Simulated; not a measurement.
### Relaxing a frame of liquid Al2O3 from 2500 K (155 atoms)

The cell holds 155 atoms: 62 Al and 93 O. Its edges and angles: a = 12.315 Å, b = 12.315 Å, c = 12.315 Å, α = 90.0°, β = 90.0°, γ = 90.0°. 155 atoms (62 Al, 93 O) placed at random at 2.81 g/cm^3, melted at 4500 K for 20 ps at fixed volume with the Morse and Coulomb pair potential with partial charges (Pedone, Malavasi, Menziani, Cormack and Segre, J. Phys. Chem. B 110, 11780 (2006)). Snapshot at the end of a hold of 20 ps at 2500 K and fixed volume. The density is a measured one.; then relaxed.

```yaml
method: Kohn-Sham DFT, PBEsol, PAW (set soft_2), plane waves
program: unnamed code
settings_of_one_run: cutoff 420 eV, 1×1×1 k-mesh, Gaussian occupations, smearing width 0.05 eV, threads 4, repeats 1×1×1
cost: 4 runs, 6.7 min in all on 4 threads of Intel Xeon Platinum 8488C (Sapphire Rapids), shared host (the runs of this entry)
notes: One k-point samples the zone, so gaps and level spacings can miss the band edges. The highest filled and lowest empty levels differ by 2.68 eV (at Γ alone); a semilocal functional tends to put such gaps too low. In a disordered cell it changes from sample to sample and from frame to frame.
energy_change_in_the_relaxation: -456.1 meV/atom
r_m_s_displacement: 0.563 Å
largest_displacement: 1.479 Å
free_energy_per_atom: -547.6050 eV/atom
pressure: -5.25 GPa
r_m_s_force_component: 0.00686 eV/Å
spacing_of_highest_filled_and_lowest_empty_level: 2.682 eV
wall_time_of_the_4_dft_runs: 6.7 min
```

Relaxation lowers the energy by 456 meV/atom and moves atoms by 0.56 Å r.m.s.; the r.m.s. force component goes from 2.8 to 0.0069 eV/Å, the pressure goes from 3.5 to -5.3 GPa, and the gap from 0.644 to 2.68 eV. By the final cutoffs 12 of 256 bonded pairs parted and 23 joined. First to last step the energy falls by 70.693 eV; the largest move, 1.48 Å, is that of O117.

[Logs are printed without paths, hosts, clocks, repeated set-up lines and the standing remarks that a program may print on its own settings, such as how far it seeks lower states.]

[Hosts, paths, dates, database ids (printed as entryN), source tags and the programs' standing remarks are cut or masked in the printed files.]
